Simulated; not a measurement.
# The valence band of CmBi as photoemission sees it, part 3 of 4

Aim: the valence spectrum of CmBi from He I to hard X-rays, and which orbitals make each feature.

DFT, PBE, plane-wave PAW, default files, scalar-relativistic (the session's first sound run).

So far, absolute magnetization (μB): step 2 (the base run, PBE) 7.12; step 3 (with spin–orbit coupling, PBE spin-orbit) 6.80; step 4 (with a Hubbard U, PBE+U) 7.28.

In doubt: an open 5f shell, unless half filled, can sit in one of many states (steps 5, 6), so energies may not be the lowest and differences between runs may mislead.

### Step 5. With PBEsol

This step: DFT, PBEsol, plane-wave PAW, default files, scalar-relativistic.

The run is repeated with PBEsol on the same cell, to see how much the levels hang on the functional.

The input, input.yaml:

```yaml
crystal:
  lattice:
    - [0.0, 3.164, 3.164]
    - [3.164, 0.0, 3.164]
    - [3.164, 3.164, 0.0]
  atoms:
    - { symbol: Cm, position: [0.5, 0.5, 0.5], spin: 7.0 }
    - { symbol: Bi, position: [0.0, 0.0, 0.0] }
magnetization:
  spin_polarized: true
kpoints:
  mp_grid: { grid: [10, 10, 10] }
  band_path:
    path:
      - [[0.0, 0.0, 0.0], [0.5, 0.0, 0.5], [0.625, 0.25, 0.625]]
      - [[0.375, 0.375, 0.75], [0.0, 0.0, 0.0], [0.5, 0.5, 0.5], [0.5, 0.25, 0.75], [0.5, 0.0, 0.5]]
    npoints: 15
scf:
  occupations: { method: fermi_dirac, width: 0.05 }
  n_extra_bands: 8
hamiltonian:
  xc: pbesol
  pseudopotentials: { kind: paw }
output:
  forces: true
  stress: true
  dos:
    projected: true
    de: 0.05
    e_range: [-28, 12]
    nscf_kmesh: { grid: [18, 18, 18] }
  fatbands: true
```

Command:

```bash
dft run input.yaml --threads 2 --pin off --max-ram 4096MiB --backend cpu --events-out ev --progress --plain --runs-dir out
```

Numbers of over 12 decimals in the logs are rounded to 6 here.

Output:

```text
[...]
Crystal: 2 atoms, lattice volume = 63.349 Å³
Basis set: ecut = 420 eV, 1243 PW (Γ), exchange–correlation on 60×60×60 points (8 copies of the dense FFT grid, shifted against one another)
Bands: 25, of which v1, the nominal top of the filled ones, is band 17 counted from 1 (16 counted from 0)
Symmetry: 48 space group operations
[...]
k-points: 47 of 1000
[...]
Starting moments: Σ|m| = 7 μB on 1 of 2 sites
[...]
SCF iter  10: F=-28237.234677 eV  HF=-28237.234677 eV  |F-HF|=4.05e-9  |Δ(HF+E_count)|=   1.53e-8  Δρ=1.68e-6 (↑1.05e-6 ↓1.68e-6)  dr2=5.63e-9  dr2_m=7.27e-11  M=6.977 μB ∫|m|=7.103 μB  ethr=3.38e-11  ⟨swp⟩=2.9  Hψ=7583  notcnv=0
SCF 1 converged in 10 iterations: F = -28237.234677 eV  dr2 = 5.63e-9
[...]
SCF converged after 10 iterations
Magnetization: 6.9773 μB (19.9886 up, 13.0114 down)
Absolute magnetization: 7.1037 μB (∫|ρ↑−ρ↓|, with the PAW one-centre terms)
[...]
Per-site moments (μB) at R_I (Å): [(6.769568, 1.305150), (-0.055487, 1.305150)]
Free energy (F): -28237.234677 eV
[...]
Internal energy: -28237.232136 eV  (E = F + TS)
E sigma→0 (E₀):  -28237.233407 eV
Entropy (-TS):   -0.002541 eV (-1.270 meV/atom)
Fermi energy:    12.702565 eV
[...]
--- Stress (GPa, compression-positive) ---
        0.205257       0.000000       0.000000
        0.000000       0.205257      -0.000000
       -0.000000       0.000000       0.205257
  P = ⅓ Tr σ = 0.2053 GPa (2.053 kbar)
--- Band table (eV; the first three rows and the last of 94) ---
  k-point 0 ↑: bands = [... 13 lower, 9.5064, 9.6426, 9.6426, 9.6426, 13.5667, 13.5667, 13.5667, 14.0677, ... 4 higher]
  k-point 1 ↑: bands = [... 13 lower, 9.5129, 9.6322, 9.6322, 9.6432, 12.4006, 12.9984, 12.9984, 13.8508, ... 4 higher]
  k-point 2 ↑: bands = [... 13 lower, 9.5302, 9.6067, 9.6067, 9.6448, 10.9958, 12.0718, 12.0718, 13.9897, ... 4 higher]
  k-point 46 ↓: bands = [... 13 lower, 13.1294, 13.2157, 13.2894, 13.3072, 13.3809, 13.4286, 13.5705, 15.4696, ... 4 higher]
```

Elapsed: 19 s, on 2 threads of Arm Neoverse V2, shared host; peak memory 0.52 GiB.

Numbers from this step:

| Quantity | Value |
| --- | --- |
| free energy | -28237.2347 eV |
| energy at zero smearing | -28237.2334 eV |
| smearing term TS | 0.002541 eV |
| Fermi energy | 12.70 eV |
| magnetization | 6.977 μB |
| absolute magnetization | 7.104 μB |
| site moments | 6.770, -0.05549 μB |
| pressure | 0.2053 GPa |
| DOS at the Fermi level | 0.3086 states/eV/cell |

Electronic bands along the path, in eV, zero at the Fermi level; # counts the bands kept:

```csv
point,up #9,up #10,up #11,up #12,down #2,down #5,down #6,down #7
Γ,0.85,0.85,0.85,1.35,-0.53,0.41,0.75,0.75
0.47 of the way,-2.45,-0.21,-0.21,-0.02,-2.69,0.26,0.62,0.62
X,-2.54,-0.78,-0.15,-0.15,-2.22,-0.12,0.54,0.56
0.53 of the way,-2.51,-1.64,-0.57,0.10,-2.18,0.14,0.54,0.55
U,-2.62,-2.42,-1.18,0.71,-2.64,0.35,0.54,0.54
jump to K,-2.62,-2.42,-1.18,0.71,-2.64,0.35,0.54,0.54
0.53 of the way,-2.47,-1.36,-1.16,1.47,-2.95,0.38,0.57,0.61
Γ,0.85,0.85,0.85,1.35,-0.53,0.41,0.75,0.75
0.47 of the way,-2.11,-0.92,-0.92,1.35,-2.52,0.36,0.61,0.61
L,-3.06,-2.08,-2.08,2.74,-4.38,0.41,0.52,0.52
0.47 of the way,-3.08,-2.11,-1.79,2.06,-3.75,0.45,0.50,0.55
W,-2.31,-2.19,-2.19,2.38,-2.46,0.46,0.46,0.58
0.47 of the way,-2.47,-1.62,-1.60,1.04,-2.15,0.29,0.53,0.56
X,-2.54,-0.78,-0.15,-0.15,-2.22,-0.12,0.54,0.56
```

Of the projections kept (Cm s, Cm d, Cm f, Bi s, Bi p, not projected), the largest for each band there; the rest of the weight can lie on other orbitals:

```csv
point,up #9,up #10,up #11,up #12,down #2,down #5,down #6,down #7
Γ,Cm d 0.99,Cm d 0.99,Cm d 0.99,Bi p 0.93,Cm f 0.57,Cm f 0.97,Cm f 1.00,Cm f 1.00
X,Bi p 0.93,Cm d 0.99,Bi p 0.89,Bi p 0.89,Bi p 0.92,Cm d 0.98,Cm f 0.99,Cm f 0.99
U,Cm f 0.33,Bi p 0.74,Bi p 0.57,Cm d 0.69,Bi p 0.59,Cm f 0.70,Cm f 0.98,Cm f 0.98
K,Cm f 0.33,Bi p 0.74,Bi p 0.57,Cm d 0.69,Bi p 0.59,Cm f 0.70,Cm f 0.98,Cm f 0.98
Γ,Cm d 0.99,Cm d 0.99,Cm d 0.99,Bi p 0.93,Cm f 0.57,Cm f 0.97,Cm f 1.00,Cm f 1.00
L,Cm f 0.99,Cm d 0.56,Cm d 0.56,Cm d 0.66,Bi p 0.52,Cm f 0.92,Cm f 0.99,Cm f 0.99
```

Simulated valence spectra by photon energy, shown to 13 eV, since a deeper line would dwarf them at some energies; the 100 % can be that line's tail at the edge; this run's widths, added to any smearing of the DOS itself: Gaussian 0.3 eV, Lorentzian 0.2 eV plus 0.05 an eV of depth. Table of intensity by binding energy, zero at the Fermi level; values in % of the maximum within 13 eV:

```csv
binding energy (eV),21.2 eV,100 eV,1486.7 eV,2984.3 eV,9251.7 eV
-1,1.37,0.349,0.396,0.481,0.998
0,7.02,0.784,0.955,1.25,3.10
1,51.6,4.09,5.24,7.16,20.0
2,68.5,5.66,7.19,9.73,26.8
3,73.2,80.5,80.6,80.9,82.8
4,24.6,8.83,9.33,10.1,16.0
5,3.38,1.56,1.66,1.83,2.97
6,1.29,0.678,0.748,0.878,1.71
7,0.855,0.409,0.487,0.632,1.59
8,0.863,0.301,0.410,0.600,1.96
9,1.68,0.272,0.495,0.843,3.76
10,11.5,0.497,1.84,3.68,21.9
11,5.64,0.346,1.11,2.20,12.6
12,-,0.245,0.469,0.855,3.73
```

Spectra as before, but with a recipe of its own (widths, and in some runs the light), which changes peak heights and what is resolved: Gaussian 0.3 eV, Lorentzian 0.2 eV plus 0.05 times the binding energy, linear light, analyser at 10°, Fermi edge at 77 K; some photon energies differ too.

Side by side:

| quantity | this run | base run | difference |
| --- | --- | --- | --- |
| DOS at the Fermi level (states/eV/cell) | 0.3086 | 0.2862 | 0.0224 |

### Step 6. With r²SCAN

This step: DFT, r2SCAN, plane-wave PAW, default files, scalar-relativistic.

The run is repeated with r²SCAN on the same cell, to see how much the levels hang on the functional.

input.yaml: that of step 5 with these lines changed.

```diff
@@ -21,3 +21,3 @@
 hamiltonian:
-  xc: pbesol
+  xc: r2scan
   pseudopotentials: { kind: paw }
```

Output:

```text
[...]
Crystal: 2 atoms, lattice volume = 63.349 Å³
Basis set: ecut = 500 eV, 1639 PW (Γ), exchange–correlation on 144×144×144 points (64 copies of the dense FFT grid, shifted against one another)
Bands: 25, of which v1, the nominal top of the filled ones, is band 17 counted from 1 (16 counted from 0)
Symmetry: 48 space group operations
[...]
k-points: 47 of 1000
[...]
Starting moments: Σ|m| = 7 μB on 1 of 2 sites
[...]
SCF iter  16: F=-28612.346598 eV  HF=-28612.346598 eV  |F-HF|=1.16e-9  |Δ(HF+E_count)|=   3.02e-7  Δρ=1.86e-6 (↑1.86e-6 ↓1.17e-6)  dr2=4.91e-9  dr2_τ=2.44e-11  dr2_m=2.10e-10  M=6.998 μB ∫|m|=7.242 μB  ethr=2.18e-11  ⟨swp⟩=3.5  Hψ=7784  notcnv=0
SCF 1 converged in 16 iterations: F = -28612.346598 eV  dr2 = 4.91e-9
[...]
this state was not tested for a lower state beside it, because the mixer in use, unlike msr1, does not test its closes by its own steps (another_mixer; see scf.mixing.algorithm and scf.lower_state_search)
[...]
SCF converged after 16 iterations
Magnetization: 6.9979 μB (19.9989 up, 13.0011 down)
Absolute magnetization: 7.2450 μB (∫|ρ↑−ρ↓|, with the PAW one-centre terms)
[...]
Per-site moments (μB) at R_I (Å): [(6.886144, 1.305150), (-0.103407, 1.305150)]
Free energy (F): -28612.346598 eV
[...]
Internal energy: -28612.345046 eV  (E = F + TS)
E sigma→0 (E₀):  -28612.345822 eV
Entropy (-TS):   -0.001552 eV (-0.776 meV/atom)
Fermi energy:    12.959290 eV
[...]
--- Stress (GPa, compression-positive) ---
        3.381202       0.000000       0.000000
        0.000000       3.381202       0.000000
        0.000000       0.000000       3.381202
  P = ⅓ Tr σ = 3.3812 GPa (33.812 kbar)
--- Band table (eV; the first three rows and the last of 94) ---
  k-point 0 ↑: bands = [... 13 lower, 8.9474, 9.0483, 9.0483, 9.0483, 13.8293, 13.8293, 13.8293, 14.1292, ... 4 higher]
  k-point 1 ↑: bands = [... 13 lower, 8.9533, 9.0394, 9.0394, 9.0489, 12.5549, 13.0754, 13.0754, 14.0830, ... 4 higher]
  k-point 2 ↑: bands = [... 13 lower, 8.9688, 9.0174, 9.0174, 9.0503, 11.0292, 12.0918, 12.0918, 14.3659, ... 4 higher]
  k-point 46 ↓: bands = [... 13 lower, 13.9236, 14.0965, 14.2070, 14.2276, 14.3035, 14.3356, 14.4969, 16.0408, ... 4 higher]
```

It took 40 s on 2 threads; peak memory 0.73 GiB.

This step gave:

| Property | Result |
| --- | --- |
| free energy | -28612.3466 eV |
| energy at zero smearing | -28612.3458 eV |
| smearing term TS | 0.001552 eV |
| Fermi energy | 12.96 eV |
| magnetization | 6.998 μB |
| absolute magnetization | 7.245 μB |
| site moments | 6.886, -0.1034 μB |
| pressure | 3.381 GPa |
| DOS at the Fermi level | 0.159 states/eV/cell |

Electronic bands along the path, in eV, zero at the Fermi level; # counts the bands kept:

```csv
point,up #9,up #10,up #11,up #12,down #2,down #3,down #4,down #5
Γ,0.88,0.88,0.88,1.18,-0.46,-0.46,-0.46,1.04
0.47 of the way,-2.82,-0.38,-0.38,0.01,-2.89,-0.87,-0.87,0.64
X,-2.78,-0.74,-0.38,-0.38,-2.50,-1.01,-1.01,0.06
0.53 of the way,-2.75,-1.80,-0.82,0.12,-2.46,-1.80,-1.19,0.44
U,-2.92,-2.64,-1.45,0.79,-2.82,-2.35,-1.51,0.84
jump to K,-2.92,-2.64,-1.45,0.79,-2.82,-2.35,-1.51,0.84
0.53 of the way,-2.87,-1.62,-1.32,1.51,-3.10,-1.59,-1.29,0.96
Γ,0.88,0.88,0.88,1.18,-0.46,-0.46,-0.46,1.04
0.47 of the way,-2.38,-1.15,-1.15,1.49,-2.64,-1.26,-1.26,0.93
L,-3.88,-2.32,-2.32,2.86,-4.58,-2.01,-2.01,1.02
0.47 of the way,-3.87,-2.34,-2.05,2.19,-3.95,-2.07,-1.87,1.07
W,-2.64,-2.40,-2.40,2.43,-2.66,-2.15,-2.15,1.08
0.47 of the way,-2.70,-1.88,-1.76,1.01,-2.42,-2.01,-1.62,0.71
X,-2.78,-0.74,-0.38,-0.38,-2.50,-1.01,-1.01,0.06
```

Of the projections kept (Cm s, Cm d, Cm f, Bi s, Bi p, not projected), the largest for each band there; the rest of the weight can lie on other orbitals:

| point | up #9 | up #10 | up #11 | up #12 | down #2 | down #3 | down #4 | down #5 |
| --- | --- | --- | --- | --- | --- | --- | --- | --- |
| Γ | Cm d 0.99 | Cm d 0.99 | Cm d 0.99 | Bi p 0.94 | Bi p 0.57 | Bi p 0.57 | Bi p 0.57 | Cm f 0.97 |
| X | Bi p 0.94 | Cm d 0.99 | Bi p 0.91 | Bi p 0.91 | Bi p 0.92 | Bi p 0.78 | Bi p 0.78 | Cm d 0.98 |
| U | Bi p 0.48 | Bi p 0.76 | Bi p 0.59 | Cm d 0.71 | Bi p 0.63 | Bi p 0.78 | Bi p 0.66 | Cm f 0.56 |
| K | Bi p 0.48 | Bi p 0.76 | Bi p 0.59 | Cm d 0.71 | Bi p 0.63 | Bi p 0.78 | Bi p 0.66 | Cm f 0.56 |
| Γ | Cm d 0.99 | Cm d 0.99 | Cm d 0.99 | Bi p 0.94 | Bi p 0.57 | Bi p 0.57 | Bi p 0.57 | Cm f 0.97 |
| L | Cm f 0.99 | Cm d 0.56 | Cm d 0.56 | Cm d 0.98 | Bi p 0.54 | Bi p 0.51 | Bi p 0.51 | Cm f 0.90 |

Simulated valence spectra by photon energy, shown to 13 eV, since a deeper line would dwarf them at some energies; the 100 % can be that line's tail at the edge; this run's widths, added to any smearing of the DOS itself: Gaussian 0.6 eV, Lorentzian 0.05 eV. Table of intensity by binding energy, zero at the Fermi level; values in % of the maximum within 13 eV:

```csv
binding energy (eV),21.2 eV,40.8 eV,600 eV,1486.7 eV,5950 eV
-1,0.202,0.0458,0.0320,0.0344,0.0578
0,3.33,0.369,0.147,0.182,0.506
1,34.4,3.97,1.83,2.17,5.77
2,96.2,8.94,2.78,3.76,13.7
3,26.3,4.01,2.55,2.82,5.98
4,66.7,98.5,98.5,98.5,98.5
5,3.01,1.34,1.20,1.23,1.50
6,0.223,0.173,0.162,0.165,0.188
7,0.119,0.0807,0.0721,0.0742,0.0945
8,0.0896,0.0508,0.0427,0.0450,0.0688
9,0.108,0.0403,0.0316,0.0349,0.0747
10,1.34,0.123,0.109,0.141,0.699
11,23.5,1.79,1.48,2.01,11.2
12,-,0.0608,0.0706,0.0921,0.493
```

Spectra as before, but with a recipe of its own (widths, and in some runs the light), which changes peak heights and what is resolved: Gaussian 0.6 eV, Lorentzian 0.05 eV plus 0 times the binding energy, unpolarised light, analyser at 54.7°, Fermi edge at 77 K; some photon energies differ too.

The two runs compared:

```csv
quantity,this run,base run,difference
DOS at the Fermi level (states/eV/cell),0.159,0.2862,-0.127
```

### Step 7. Without spin

This step: DFT, PBE, plane-wave PAW, default files, scalar-relativistic.

Switching spin off shows what the exchange splitting does.

input.yaml: that of step 6 with these lines changed.

```diff
@@ -6,6 +6,4 @@
   atoms:
-    - { symbol: Cm, position: [0.5, 0.5, 0.5], spin: 7.0 }
+    - { symbol: Cm, position: [0.5, 0.5, 0.5] }
     - { symbol: Bi, position: [0.0, 0.0, 0.0] }
-magnetization:
-  spin_polarized: true
 kpoints:
@@ -21,3 +19,3 @@
 hamiltonian:
-  xc: r2scan
+  xc: pbe
   pseudopotentials: { kind: paw }
```

Output:

```text
[...]
Crystal: 2 atoms, lattice volume = 63.349 Å³
Basis set: ecut = 420 eV, 1243 PW (Γ), exchange–correlation on 60×60×60 points (8 copies of the dense FFT grid, shifted against one another)
Bands: 25, of which v1, the nominal top of the filled ones, is band 17 counted from 1 (16 counted from 0)
Symmetry: 48 space group operations
[...]
k-points: 47 of 1000
[...]
SCF iter   1: F=—  HF=-28587.196454 eV  |F-HF|=—  |Δ(HF+E_count)|=         —  Δρ=6.74e-3  dr2=2.93e-2  ethr=1.77e-3  ⟨swp⟩=5.9  Hψ=4920  notcnv=0  defer=26
[...]
SCF iter   8: F=-28587.194388 eV  HF=-28587.194388 eV  |F-HF|=5.42e-8  |Δ(HF+E_count)|=   6.76e-9  Δρ=8.80e-6  dr2=7.76e-8  ethr=3.03e-10  ⟨swp⟩=9.1  Hψ=4896  notcnv=0
SCF 1 converged in 8 iterations: F = -28587.194388 eV  dr2 = 7.76e-8
[...]
SCF converged after 8 iterations
Free energy (F): -28587.194388 eV
[...]
Internal energy: -28586.914208 eV  (E = F + TS)
E sigma→0 (E₀):  -28587.054298 eV
Entropy (-TS):   -0.280180 eV (-140.090 meV/atom)
Fermi energy:    12.329581 eV
[...]
--- Stress (GPa, compression-positive) ---
       -0.675728       0.000000       0.000000
        0.000000      -0.675728       0.000000
        0.000000      -0.000000      -0.675728
  P = ⅓ Tr σ = -0.6757 GPa (-6.757 kbar)
--- Band table (eV; the first three rows and the last of 47) ---
  k-point 0: bands = [... 13 lower, 12.1738, 12.3881, 12.3881, 12.3881, 14.3323, 14.3323, 14.3323, 14.6099, ... 4 higher]
  k-point 1: bands = [... 13 lower, 12.1771, 12.3661, 12.3661, 12.3890, 13.3149, 13.7610, 13.7610, 14.5697, ... 4 higher]
  k-point 2: bands = [... 13 lower, 12.1855, 12.3171, 12.3171, 12.3916, 12.6762, 13.0317, 13.0317, 14.7248, ... 4 higher]
  k-point 46: bands = [... 13 lower, 12.2204, 12.2373, 12.2562, 12.2687, 12.3392, 12.3942, 12.5499, 15.2403, ... 4 higher]
```

Elapsed: 7.5 s, on 2 threads; peak memory 0.42 GiB; 15 s of CPU time.

Numbers from this step:

```yaml
free_energy: -28587.1944 eV
energy_at_zero_smearing: -28587.0543 eV
smearing_term_ts: 0.2802 eV
fermi_energy: 12.33 eV
pressure: -0.6757 GPa
share_of_occupied_states_in_no_projected_shell: 0.0021 of the occupied states in the window
dos_at_the_fermi_level: 40.32 states/eV/cell
```

Electronic bands along the path, in eV, zero at the Fermi level; # counts the bands kept:

```
          point     #5     #6     #7     #8     #9   #10   #11   #12
              Γ  -0.16   0.06   0.06   0.06   2.00  2.00  2.00  2.28
0.47 of the way  -0.12  -0.02  -0.02  -0.02   0.15  1.03  1.03  1.11
              X  -0.11  -0.07  -0.05  -0.05   0.06  0.22  1.08  1.08
0.53 of the way  -0.11  -0.08  -0.04  -0.04   0.01  0.07  0.79  1.28
              U  -0.10  -0.09  -0.09  -0.03  -0.03  0.07  0.41  1.88
      jump to K  -0.10  -0.09  -0.09  -0.03  -0.03  0.07  0.41  1.88
0.53 of the way  -0.13  -0.07  -0.03   0.04   0.20  0.31  0.33  2.72
              Γ  -0.16   0.06   0.06   0.06   2.00  2.00  2.00  2.28
0.47 of the way  -0.14  -0.03  -0.03   0.06   0.25  0.52  0.52  2.48
              L  -0.14  -0.11  -0.11   0.01   0.01  0.07  0.07  4.04
0.47 of the way  -0.12  -0.11  -0.09  -0.02   0.02  0.07  0.14  3.29
              W  -0.11  -0.11  -0.07  -0.07   0.02  0.07  0.19  3.54
0.47 of the way  -0.11  -0.08  -0.06  -0.04  -0.02  0.07  0.38  2.10
              X  -0.11  -0.07  -0.05  -0.05   0.06  0.22  1.08  1.08
```

Of the projections kept (Cm s, Cm d, Cm f, Bi s, Bi p, not projected), the largest for each band there; the rest of the weight can lie on other orbitals:

| point | #5 | #6 | #7 | #8 | #9 | #10 | #11 | #12 |
| --- | --- | --- | --- | --- | --- | --- | --- | --- |
| Γ | Cm f 0.99 | Cm f 1.00 | Cm f 1.00 | Cm f 1.00 | Cm d 0.97 | Cm d 0.97 | Cm d 0.97 | Bi p 0.72 |
| X | Cm f 1.00 | Cm f 0.99 | Cm f 1.00 | Cm f 1.00 | Cm f 1.00 | Cm d 0.98 | Bi p 0.50 | Bi p 0.50 |
| U | Cm f 0.99 | Cm f 0.86 | Cm f 0.99 | Cm f 0.99 | Cm f 1.00 | Cm f 1.00 | Cm f 0.73 | Cm d 0.62 |
| K | Cm f 0.99 | Cm f 0.86 | Cm f 0.99 | Cm f 0.99 | Cm f 1.00 | Cm f 1.00 | Cm f 0.73 | Cm d 0.62 |
| Γ | Cm f 0.99 | Cm f 1.00 | Cm f 1.00 | Cm f 1.00 | Cm d 0.97 | Cm d 0.97 | Cm d 0.97 | Bi p 0.72 |
| L | Cm f 0.96 | Cm f 0.99 | Cm f 0.99 | Cm f 1.00 | Cm f 1.00 | Cm f 1.00 | Cm f 0.99 | Cm d 0.67 |

The DOS has structure finer than the step of the table below, so its rows give means over 1 eV, whole bins alone (the curve runs from -23.4 to 2.67 eV). Peaks (eV: height): total -21.8: 60, -19.6: 21.5, -1.3: 7.50, 0.0: 45.2; Cm 5f 0.0: 44.2; Bi 6p -19.6: 0.496, -2.6: 0.850, -1.3: 4.04; Cm 6d -9.9: 0.789, -1.3: 2.62, -0.1: 1.29, 0.2: 0.859; Bi 6s -9.9: 3.69.

* holds the states left over by the projection beside any projected weight of its own. The DOS by E, zero at the Fermi level; means over each step; 7 of 9 lines; values in states/eV/cell:

```csv
E (eV),total,Cm 5f,Bi 6p,Cm 6d,Bi 6s,Cm 7s,Cm 7p*
-22,10.00,0.00125,0.00184,0.0147,4.3e-4,0.00266,0
-21,0,0,0,0,0,0,0
-20,5.23,1.0e-4,0.107,0.0196,0.0283,0.00778,0
-19,0.766,0,0.00586,0.00114,4.1e-4,2.0e-4,0
-18,0,0,0,0,0,0,0
-17,0,0,0,0,0,0,0
-16,0,0,0,0,0,0,0
-15,0,0,0,0,0,0,0
-14,0,0,0,0,0,0,0
-13,0,0,0,0,0,0,0
-12,0,0,0,0,0,0,0
-11,0.142,2.0e-4,0.00139,0.00188,0.0954,0.0408,0.00208
-10,1.86,0.00752,0.0118,0.255,1.44,0.0976,0.0464
-9,0,0,0,0,0,0,0
-8,0,0,0,0,0,0,0
-7,0,0,0,0,0,0,0
-6,0,0,0,0,0,0,0
-5,0,0,0,0,0,0,0
-4,0.189,0.00126,0.0994,0.0462,0.00198,0.0384,0.00154
-3,1.24,0.0320,0.697,0.245,0.0233,0.223,0.0183
-2,1.04,0.0559,0.677,0.193,0.0135,0.0642,0.0375
-1,3.53,0.792,1.77,0.897,0.00730,0.00970,0.0584
0,13.2,12.4,0.177,0.492,0.00786,0.00914,0.0636
1,0.927,0.440,0.223,0.238,0.00467,0.00922,0.0114
2,0.871,0.0775,0.125,0.584,0.0122,0.0454,0.0251
```

Maxima picked by a test of local sharpness, so broad peaks and shoulders can be missing; peaks within 0.45 eV of a curve's cut are left out. Valence peaks, by row:

```csv
photon energy (eV),binding energy (eV),height (% of the maximum within 13 eV),main shell,its share (%)
21.2,9.95,14.2,Cm 6d,48.53
21.2,2.75,19.4,Bi 6p,70.69
21.2,1.3,96.22,Bi 6p,57.29
21.2,0.1,100,Cm 5f,84.96
60,21.85,64.03,Bi 5d,99.37
60,19.65,12.93,Cm 6p,82.11
60,0.95,7.057,Cm 5f,87.68
60,0.05,100,Cm 5f,99.52
150,21.85,14.6,Bi 5d,99.18
150,0.95,6.478,Cm 5f,95.85
150,0.05,100,Cm 5f,99.86
1487,21.85,30.22,Bi 5d,99.26
1487,19.65,6.882,Cm 6p,83.5
1487,0.95,7.131,Cm 5f,86.89
1487,0.05,100,Cm 5f,99.66
5950,21.85,93.64,Bi 5d,98.11
5950,19.6,50.75,Cm 6p,92.92
5950,9.95,7.814,Bi 6s,87.28
5950,1.25,14.46,Bi 6p,48.71
5950,0.05,100,Cm 5f,98.44
```

Spectra as before, but with a recipe of its own (widths, and in some runs the light), which changes peak heights and what is resolved: Gaussian 0.2 eV, Lorentzian 0.05 eV plus 0.03 times the binding energy, linear light, analyser at 0°, Fermi edge at 300 K; some photon energies differ too.

Side by side:

```
                               quantity  this run  base run  difference
DOS at the Fermi level (states/eV/cell)    40.321    0.2862        40.0
```

(Continued in part 4 of 4.)

[Logs are printed without paths, hosts, clocks, repeated set-up lines and the standing remarks that a program may print on its own settings, such as how far it seeks lower states.]

[Hosts, paths, dates, database ids (printed as entryN), source tags and the programs' standing remarks are cut or masked in the printed files.]

[Maps of the electrostatic potential energy from the program leave out the sawtooth potential of an applied field or a dipole correction, so their vacuum need not be flat; work functions include it.]

[Peak lists hold at most the 14 tallest peaks of each spectrum; further lines can be left out.]
